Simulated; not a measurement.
**V_C (site 2) in SiC (P6_3mc): charge-transition levels and formation energies**

Charge states of V_C (site 2) in SiC (P6_3mc), set against the band edges. Model: a cell of 108 host atoms with 1 C taken out.

Main program and level: unnamed code; place-levels on r2SCAN runs: charge-transition levels and formation energies with image-charge correction and potential alignment at the atomic sites; PAW set soft_1.

Experimental background.

For SiC, 6H (bulk crystal, literature), “Charge spill-out and work function of few-layer graphene on SiC(0001)” (2018, arxiv:1806.04908) quotes earlier work: band gap (indirect gap, experimental literature value) 3.03 eV [Literature value cited in passing in the theory part; temperature and measurement method …].

**1. Starting point**

The cell holds 107 atoms: 54 Si and 53 C. Cell: a = 9.236 Å, b = 9.236 Å, c = 15.108 Å, α = 90.0°, β = 90.0°, γ = 120.0°. It derives from SiC (space group P6_3mc). Nearest the centre at fractional (0.667, 0.667, 0.374): Si62 at 1.88 Å, Si98 at 1.88 Å, Si50 at 1.88 Å, Si101 at 1.89 Å, C70 at 3.08 Å, C105 at 3.08 Å, C58 at 3.08 Å, C8 at 3.08 Å.

Screening for the image-charge correction: ε∞ = (7.09, 7.09, 7.35), ε0 = (10.43, 10.43, 10.95), computed on the host (DFPT, PBEsol, on the r2SCAN cell), and a cell off the functional's own equilibrium shifts the ionic part.

The cell's shortest repeat is 9.2 Å.

**2. The runs of each charge state**

A transition level is the Fermi level at which two charge states cost the same, so each charge needs its own total energy, at its own relaxed structure.

Random displacements of about 0.05 Å break the site symmetry at the start, so that the relaxation can reach a distorted minimum if there is one. Forces are taken at one point at (¼, ¼, ¼). The cell holds 2 electrons more than the neutral one, with a uniform background that keeps it neutral on the whole.

The sampling was tested on the host first: at the k-points planned (1x1x1 shifted 0.25 0.25 0.25) its energy lies -0.041 eV an atom from the dense-mesh value, a large miss, so this sampling is coarse for the host.

One of the inputs; charge, spin and start change from state to state.

qm2.relax/input.yaml

```yaml
crystal:
  lattice:
    - [3.07866498, 0.0, 0.0]
    - [-1.53933249, 2.66620208, 0.0]
    - [0.0, 0.0, 15.1078644]
  atoms:
    - { symbol: Si, position: [0.33333333, 0.66666667, 0.8329854] }
    - { symbol: Si, position: [0.66666667, 0.33333333, 0.3329854] }
    - { symbol: Si, position: [0.66666667, 0.33333333, 0.66650102] }
    - { symbol: Si, position: [0.33333333, 0.66666667, 0.16650102] }
    - { symbol: Si, position: [0.0, 0.0, 0.49972248] }
    - { symbol: Si, position: [0.0, 0.0, 0.99972248] }
    - { symbol: C, position: [0.0, 0.0, 0.87436694] }
    - { symbol: C, position: [0.0, 0.0, 0.37436694] }
    - { symbol: C, position: [0.33333333, 0.66666667, 0.70799668] }
    - { symbol: C, position: [0.66666667, 0.33333333, 0.20799668] }
    - { symbol: C, position: [0.66666667, 0.33333333, 0.54152848] }
    - { symbol: C, position: [0.33333333, 0.66666667, 0.04152848] }
  supercell: [3, 3, 1]
  defects: [{ vacancy: 103 }]
total_charge: -2
basis:
  ecutwfc: 500
  xc_grid: 2
hamiltonian:
  xc: r2scan
  pseudopotentials: { kind: paw, paw: { folder: soft_1 } }
kpoints:
  mp_grid: { grid: [1, 1, 1], shift: [0.25, 0.25, 0.25] }
scf:
  occupations: { method: fixed }
  max_iter: 80
output:
  forces: true
  charged_corrections:
    epsilon: [7.09, 7.09, 7.35]
    static_epsilon: [10.43, 10.43, 10.95]
relax:
  f_tol: 0.02
  max_steps: 80
  random_displacement: { amplitude: 0.05, seed: 7411 }
checkpoint:
  write: "../qm2.relax.run"
  compress: false
  write_wavefunctions: true
  write_every: 100000
```

Run with:

```
$ dft run input.yaml --threads 8 --pin off --max-ram 15073MiB --backend cpu --events-out ev --progress --plain --runs-dir out
```

Defect states can disperse in a cell of this size, so the energy is taken again at a 2×2×2 shifted mesh, on the relaxed structure.

The run of this state that the levels use, under r2SCAN:

qm2.point/input.yaml

```yaml
crystal:
  checkpoint: "../qm2.relax.run"
  host: checkpoint
total_charge: -2
basis:
  ecutwfc: 500
  xc_grid: 2
hamiltonian:
  xc: r2scan
  pseudopotentials: { kind: paw, paw: { folder: soft_1 } }
kpoints:
  mp_grid: { grid: [2, 2, 2], shift: [0.5, 0.5, 0.5] }
scf:
  occupations: { method: fermi_dirac, width: 0.01 }
  max_iter: 80
output:
  forces: true
  eigenvalues: true
  charged_corrections:
    epsilon: [7.09, 7.09, 7.35]
    static_epsilon: [10.43, 10.43, 10.95]
    defect_position: [0.666667, 0.666667, 0.374367]
  eigenstates: { localisation: true }
  populations: true
checkpoint:
  read: "../qm2.relax.run"
  write: "../qm2.point.run"
  compress: false
  write_wavefunctions: false
  write_every: 100000
```

Relaxations under r2SCAN at one point at (¼, ¼, ¼); times on 8 threads of Arm Neoverse N1, shared host:

| charge | moment (μB) | occupations | outcome | steps | largest displacement against the far atoms (Å) | time |
| --- | --- | --- | --- | --- | --- | --- |
| −2 | 0 | fixed | converged | 10 | 0.66 | 5.5 min |
| −2 | 2 | fixed | converged | 8 | 0.25 | 9.5 min |
| −1 | 1 | fixed | converged | 20 | 0.25 | 26 min |
| 0 | 0 | fixed | converged | 7 | 0.22 | 3.7 min |
| 0 | 2 | fixed | converged | 7 | 0.11 | 8.1 min |
| +1 | 1 | fixed | converged | 6 | 0.12 | 8 min |
| +2 | 0 | fixed | converged | 7 | 0.13 | 3.7 min |
| +2 | 2 | fixed | converged | 12 | 0.12 | 15 min |

Single points under r2SCAN at a 2×2×2 shifted mesh; times on 8 threads of Arm Neoverse N1, shared host:

| charge | moment (μB) | occupations | outcome | time |
| --- | --- | --- | --- | --- |
| −2 | 0 | fermi-dirac | converged | 2.9 min |
| −2 | 2 | fermi-dirac | converged | 7.9 min |
| −1 | 1 | fermi-dirac | converged | 7.6 min |
| 0 | 0 | fermi-dirac | converged | 3.1 min |
| 0 | 2 | fermi-dirac | converged | 8 min |
| +1 | 1 | fermi-dirac | converged | 9.1 min |
| +2 | 0 | fermi-dirac | converged | 3.5 min |
| +2 | 2 | fermi-dirac | converged | 11 min |

Distances (Å) from the ideal centre to the nearest atoms after relaxation with r2SCAN:

| charge | moment (μB) | 1. | 2. | 3. | 4. | 5. | 6. |
| --- | --- | --- | --- | --- | --- | --- | --- |
| −2 | 0 | Si 1.23 | Si 1.85 | Si 1.85 | Si 1.87 | C 3.00 | C 3.00 |
| −2 | 2 | Si 1.65 | Si 1.71 | Si 1.73 | Si 1.77 | C 3.03 | C 3.04 |
| −1 | 1 | Si 1.70 | Si 1.77 | Si 1.80 | Si 1.84 | C 2.98 | C 3.02 |
| 0 | 0 | Si 1.79 | Si 1.84 | Si 1.85 | Si 1.87 | C 2.93 | C 2.98 |
| 0 | 2 | Si 1.82 | Si 1.85 | Si 1.86 | Si 1.92 | C 3.02 | C 3.02 |
| +1 | 1 | Si 1.90 | Si 1.92 | Si 1.93 | Si 1.95 | C 3.01 | C 3.02 |
| +2 | 0 | Si 1.99 | Si 2.00 | Si 2.01 | Si 2.03 | C 3.06 | C 3.06 |
| +2 | 2 | Si 1.89 | Si 1.92 | Si 1.93 | Si 1.95 | C 3.00 | C 3.02 |

**3. Placing the levels, r2SCAN**

A charged cell interacts with its images and the background, and its potential has another zero than the host's. place-levels removes the first by a point-charge model, screened by the static dielectric constant since the ions have relaxed around the charge, and the second by comparing potentials at atoms far from the defect.

The host is a run of the defect-free crystal in the same cutoffs, grids and k-points, so that basis and sampling errors cancel in part in the differences. The host is run in a cell of 12 atoms on a matching mesh. Its band edges are searched through the zone by a band path, so the gap is smaller than, or equal to, that on the mesh. Chemical potentials are energies per atom of C (diamond), run with the same functional and cutoff. Carbon is taken as diamond, which semilocal functionals can put about 0.1 eV an atom over graphite.

levels.point.yaml

```yaml
host:
  run: host.point.run
states: [qm2.point.run, qm2_M2.point.run, qm1_M1.point.run, q0.point.run, q0_M2.point.run, qp1_M1.point.run, qp2.point.run, qp2_M2.point.run]
geometry_from:
  qm2.point.run: qm2.relax.run
  qm2_M2.point.run: qm2_M2.relax.run
  qm1_M1.point.run: qm1_M1.relax.run
  q0.point.run: q0.relax.run
  q0_M2.point.run: q0_M2.relax.run
  qp1_M1.point.run: qp1_M1.relax.run
  qp2.point.run: qp2.relax.run
  qp2_M2.point.run: qp2_M2.relax.run
  host.point.run: host.relax.run
chemical_potentials:
  C:
    energy: -251.553391
    dataset: "<sha256 of the dataset>"
epsilon: [7.09, 7.09, 7.35]
static_epsilon: [10.43, 10.43, 10.95]
vertical:
  - { from: qm2.point.run, to: qm2.point_neutral.run }
  - { from: qm2_M2.point.run, to: qm2_M2.point_neutral.run }
  - { from: qm1_M1.point.run, to: qm1_M1.point_neutral.run }
  - { from: qp1_M1.point.run, to: qp1_M1.point_neutral.run }
  - { from: qp2.point.run, to: qp2.point_neutral.run }
  - { from: qp2_M2.point.run, to: qp2_M2.point_neutral.run }
```

Run with:

```
$ dft place-levels levels.point.yaml -- --threads 8 --pin off --max-ram 15073MiB
```

Numbers of over 12 decimals in the logs are rounded to 6 here.

Log:

```text
[... repeated set-up lines and file paths are left out, and long positions are rounded to six places ...]
(+2/+1) 1.223 eV above the valence edge, 1.146 eV under the conduction edge
(+1/0) 1.514 eV above the valence edge, 0.854 eV under the conduction edge
(0/-1) 2.316 eV above the valence edge, 0.053 eV under the conduction edge
(-1/-2) 2.355 eV above the valence edge, 0.013 eV under the conduction edge
formation energy of charge +2: +2.468 eV with the Fermi level at the valence edge
formation energy of charge +1: +3.691 eV with the Fermi level at the valence edge
formation energy of charge 0: +5.205 eV with the Fermi level at the valence edge
formation energy of charge -1: +7.521 eV with the Fermi level at the valence edge
formation energy of charge -2: +9.876 eV with the Fermi level at the valence edge
vertical -2 to 0: no energy, since no alignment is typed
  the change from vertical[0].from (qm2.point.run) to vertical[0].to (qm2.point_neutral.run): by its potential at epsilon [7.09, 7.09, 7.35] it stands at 0.603 0.730 0.366, with an rms radius of about 2.6 Å (1.5 1.5 1.6 Å across the planes of the cell's [...]
vertical -2 to 0: no energy, since no alignment is typed
  the change from vertical[1].from (qm2_M2.point.run) to vertical[1].to (qm2_M2.point_neutral.run): by its potential at epsilon [7.09, 7.09, 7.35] it stands at 0.623 0.700 0.369, with an rms radius of about 2.4 Å (1.4 1.3 1.4 Å across the planes of the cell's [...]
vertical -1 to 0: no energy, since no alignment is typed
  the change from vertical[2].from (qm1_M1.point.run) to vertical[2].to (qm1_M1.point_neutral.run): by its potential at epsilon [7.09, 7.09, 7.35] it stands at 0.642 0.729 0.379, with an rms radius of about 2.6 Å (1.3 1.4 1.7 Å across the planes of the cell's [...]
vertical +1 to 0: no energy, since no alignment is typed
  the change from vertical[3].from (qp1_M1.point.run) to vertical[3].to (qp1_M1.point_neutral.run): by its potential at epsilon [7.09, 7.09, 7.35] it stands at 0.602 0.707 0.382, with an rms radius of about 3.0 Å (1.5 1.5 2.1 Å across the planes of the cell's [...]
vertical +2 to 0: no energy, since no alignment is typed
  the change from vertical[4].from (qp2.point.run) to vertical[4].to (qp2.point_neutral.run): by its potential at epsilon [7.09, 7.09, 7.35] it stands at 0.617 0.717 0.400, with an rms radius of about 3.5 Å (1.7 1.7 2.6 Å across the planes of the cell's [...]
vertical +2 to 0: no energy, since no alignment is typed
  the change from vertical[5].from (qp2_M2.point.run) to vertical[5].to (qp2_M2.point_neutral.run): by its potential at epsilon [7.09, 7.09, 7.35] it stands at 0.610 0.697 0.383, with an rms radius of about 5.4 Å (2.2 2.2 4.5 Å across the planes of the cell's [...]
  edges by r2scan, gap 2.368 eV; the host is sampled to repeats of 18.47 Å
  the defect's cells are sampled to repeats of 18.47 Å, like sampling
  charge +2: -47896.7796 eV with its correction of +0.422 eV, at epsilon [10.43, 10.43, 10.95], aligned at sites: -0.1221 eV, mean over 73 atomic sites at or beyond 4.62 Å from the host's site at [0.6660, 0.6673, 0.3744] by the defect at [0.6667, 0.6667, [...]
  charge +1: -47886.1227 eV with its correction of +0.066 eV, at epsilon [10.43, 10.43, 10.95], aligned at sites: -0.1006 eV, mean over 73 atomic sites at or beyond 4.62 Å from the host's site at [0.6660, 0.6673, 0.3744] by the defect at [0.6667, 0.6667, [...]
  charge 0: +0.000 eV for its dipole among its images, +0.000 omitted
  charge -1: -47863.4245 eV with its correction of +0.241 eV, at epsilon [10.43, 10.43, 10.95], aligned at sites: -0.0741 eV, mean over 73 atomic sites at or beyond 4.62 Å from the host's site at [0.6660, 0.6673, 0.3744] by the defect at [0.6667, 0.6667, [...]
  charge -2: -47851.6350 eV with its correction of +0.779 eV, at epsilon [10.43, 10.43, 10.95], aligned at sites: -0.0564 eV, mean over 73 atomic sites at or beyond 4.62 Å from the host's site at [0.6660, 0.6673, 0.3744] by the defect at [0.6667, 0.6667, [...]
  charge +2: states[7] (qp2_M2.point.run) stands 1.657 eV higher, with a moment of 2.00 μB against 0.00
  states[7] (qp2_M2.point.run): levels filled in part (TS 0.006 eV): its energy is of no whole electron's
  charge 0: states[4] (q0_M2.point.run) stands 0.167 eV higher, with a moment of 2.00 μB against 0.00
  charge -2: states[1] (qm2_M2.point.run) stands 0.349 eV higher, with a moment of 2.00 μB against 0.00
  of states[6] (qp2.point.run): it parts from the run at its places by a charge that spreads by about 1.7 Å along one vector (1.4 Å or more is wide), by its potential at epsilon [7.09, 7.09, 7.35], taken for that of held ions (one typed too small widens it), [...]
  of states[5] (qp1_M1.point.run): it parts from the run at its places by a charge that spreads by about 1.5 Å along one vector (1.4 Å or more is wide), by its potential at epsilon [7.09, 7.09, 7.35], taken for that of held ions (one typed too small widens [...]
  of states[3] (q0.point.run): its sublattices stand up to 0.0605 Å off the host's, which by the two runs' forces adds about +0.01 eV to its energy against the host's, and moves the band edges: relax the crystal first, and build the cells on it
  of states[2] (qm1_M1.point.run): its sublattices stand up to 0.0242 Å off the host's, which by the two runs' forces adds about +0.01 eV to its energy against the host's, and moves the band edges: relax the crystal first, and build the cells on it; [...]
  of states[0] (qm2.point.run): it parts from the run at its places by a charge that spreads by about 1.5 Å along one vector (1.4 Å or more is wide), by its potential at epsilon [7.09, 7.09, 7.35], taken for that of held ions (one typed too small widens it), [...]
  of states[7] (qp2_M2.point.run): it parts from the run at its places by a charge that spreads by about 4.5 Å along one vector (2.6 Å or more is wide), by its potential at epsilon [7.09, 7.09, 7.35], taken for that of held ions (one typed too small widens [...]
  of states[4] (q0_M2.point.run): stability_check_not_made
  of states[1] (qm2_M2.point.run): it parts from the run at its places by a charge that spreads by about 1.4 Å along one vector (1.4 Å or more is wide), by its potential at epsilon [7.09, 7.09, 7.35], taken for that of held ions (one typed too small widens [...]
  of vertical[0].from (qm2.point.run): it parts from the run at its places by a charge that spreads by about 1.5 Å along one vector (1.4 Å or more is wide), by its potential at epsilon [7.09, 7.09, 7.35], taken for that of held ions (one typed too small [...]
  vertical[0].to (qm2.point_neutral.run): levels filled in part (TS 0.003 eV): its energy is of no whole electron's
  of vertical[1].from (qm2_M2.point.run): its sublattices stand up to 0.0296 Å off the host's, which by the two runs' forces adds about +0.01 eV to its energy against the host's, and moves the band edges: relax the crystal first, and build the cells on it; [...]
  of vertical[2].from (qm1_M1.point.run): its sublattices stand up to 0.0242 Å off the host's, which by the two runs' forces adds about +0.01 eV to its energy against the host's, and moves the band edges: relax the crystal first, and build the cells on it; [...]
  of vertical[3].from (qp1_M1.point.run): stability_check_not_made; [...]
  of vertical[4].from (qp2.point.run): it parts from the run at its places by a charge that spreads by about 1.7 Å along one vector (1.4 Å or more is wide), by its potential at epsilon [7.09, 7.09, 7.35], taken for that of held ions (one typed too small [...]
  vertical[4].to (qp2.point_neutral.run): levels filled in part (TS 0.006 eV): its energy is of no whole electron's
  vertical[5].from (qp2_M2.point.run): levels filled in part (TS 0.006 eV): its energy is of no whole electron's
  of vertical[5].from (qp2_M2.point.run): its moments are held at its close (magnetization.spin_locking), by a field of 0.895 eV a Bohr magneton, and its energy and levels are of the state that this holds: a run that lets them go can end lower; [...]
```

Elapsed: 1.9 s, on 8 threads of Arm Neoverse N1, shared host.

Under r2SCAN the gap is 2.37 eV, (+2/+1) 1.22, (+1/0) 1.51, (0/−1) 2.32, (−1/−2) 2.36 eV.

Levels between the charges placed, in eV above the valence top:

|  | gap (eV) | (+2/+1) | (+1/0) | (0/−1) | (−1/−2) |
| --- | --- | --- | --- | --- | --- |
| r2SCAN | 2.37 | 1.22 | 1.51 | 2.32 | 2.36 |

Corrections by state:

| charge | moment (μB) | image terms and alignment (eV) | band filling (eV) | ε used | over the lowest of its charge, as the program ranks them, band filling apart (eV) |
| --- | --- | --- | --- | --- | --- |
| +2 | 0.0 | 0.422 | - | principal values (10.43, 10.43, 10.95) | 0.000 |
| +1 | 1.0 | 0.066 | - | principal values (10.43, 10.43, 10.95) | 0.000 |
| 0 | 0.0 | 0.000 | - | - | 0.000 |
| −1 | 1.0 | 0.241 | - | principal values (10.43, 10.43, 10.95) | 0.000 |
| −2 | 0.0 | 0.779 | - | principal values (10.43, 10.43, 10.95) | 0.000 |
| +2 | 2.0 | 0.225 | - | principal values (10.43, 10.43, 10.95) | 1.657 |
| 0 | 2.0 | 0.000 | - | - | 0.167 |
| −2 | 2.0 | 0.748 | - | principal values (10.43, 10.43, 10.95) | 0.349 |

The charged structures listed were also run neutral, and place-levels reads from each pair, by the potential or the spins, how wide the charge is by which they differ; that can be the carrier of either run.

| charge | rms radius (Å) | spread where it is widest against the cell (Å) | wide from (Å) | reading |
| --- | --- | --- | --- | --- |
| +2 | 3.5 | 1.67 | 1.39 | wide |
| +1 | 3.0 | 1.53 | 1.39 | wide |
| −1 | 2.6 | 1.38 | 1.39 | narrow |
| −2 | 2.6 | 1.47 | 1.39 | wide |

The neutral runs of these pairs need not share the spin of the lowest neutral state, and very wide values only mean spread over the cell.

From the program's caveats on the states, each cut to its opening words:

- charge +2: it parts from the run at its places by a charge that spreads by about 1.7 Å along one vector (1.4 Å or more is wide), by its potential at epsilon [7.09, 7.09, [...]
- charge +2: its alignment with the host at atomic sites is doubtful: the mean over the far sites moves by -0.0502 eV from their farther parts to their nearer, more than [...]
- charge +1 (1 μB), −2: it parts from the run at its places by a charge that spreads by about 1.5 Å along one vector (1.4 Å or more is wide), by its potential at epsilon [7.09, 7.09, [...]
- charge +1 (1 μB): the host's ions (past the first shell or, of a walk that freed a part, those that it held) aren't shown at rest: they stand up to 0.071 Å off their sites, 0.58 [...]
- charge +1 (1 μB), −1 (1 μB), +2 (2 μB), 0 (2 μB), −2 (2 μB): flagged: stability check not made
- charge 0: its sublattices stand up to 0.0605 Å off the host's, which by the two runs' forces adds about +0.01 eV to its energy against the host's, and moves the band [...]
- charge −1 (1 μB): its sublattices stand up to 0.0242 Å off the host's, which by the two runs' forces adds about +0.01 eV to its energy against the host's, and moves the band [...]
- charge +2 (2 μB): it parts from the run at its places by a charge that spreads by about 4.5 Å along one vector (2.6 Å or more is wide), by its potential at epsilon [7.09, 7.09, [...]
- charge +2 (2 μB): its alignment with the host at atomic sites is doubtful: the mean over the far sites moves by +0.1298 eV from their farther parts to their nearer, more than [...]
- charge +2 (2 μB): the host's ions (past the first shell or, of a walk that freed a part, those that it held) aren't shown at rest: they stand up to 0.075 Å off their sites, 0.26 [...]
- charge +2 (2 μB): its moments are held at its close (magnetization.spin_locking), by a field of 0.895 eV a Bohr magneton, and its energy and levels are of the state that this [...]
- charge −2 (2 μB): it parts from the run at its places by a charge that spreads by about 1.4 Å along one vector (1.4 Å or more is wide), by its potential at epsilon [7.09, 7.09, [...]
- charge −2 (2 μB): its sublattices stand up to 0.0296 Å off the host's, which by the two runs' forces adds about +0.01 eV to its energy against the host's, and moves the band [...]

Chemical potentials of the elements' reference phases, run alike. Formation energies (elemental references), with the Fermi level at the valence top and at the conduction bottom (gap 2.37 eV):

| charge | at valence top (eV) | at conduction bottom (eV) | correction included (eV) |
| --- | --- | --- | --- |
| +2 | 2.47 | 7.20 | 0.42 |
| +1 | 3.69 | 6.06 | 0.07 |
| 0 | 5.20 | 5.20 | 0.00 |
| −1 | 7.52 | 5.15 | 0.24 |
| −2 | 9.88 | 5.14 | 0.78 |

Fermi level (eV), lowest formation energy (eV) and a bar from the least value:
```
     0.00       2.47 
     0.22       2.90 #####
     0.43       3.33 #########
     0.65       3.76 ##############
     0.86       4.19 ###################
     1.08       4.62 ########################
     1.29       4.98 ############################
     1.51       5.20 ##############################
     1.72       5.20 ##############################
     1.94       5.20 ##############################
     2.15       5.20 ##############################
     2.37       5.14 #############################
```

[end of part 1 of 2]

[Logs are printed without paths, hosts, clocks, repeated set-up lines and the standing remarks that a program may print on its own settings, such as how far it seeks lower states.]

[Hosts, paths, dates, database ids (printed as entryN), source tags and the programs' standing remarks are cut or masked in the printed files.]

[Where a table of states has a column of steps, it counts the stored structures, which are thinned; the runs took as many ionic steps or more.]

[A defect's name tells the site on which it was built; relaxed atoms can leave that site.]

[For some hosts the program warned that the k-mesh of the response run may be too coarse for force constants and the static dielectric constant; such warnings are not shown here.]
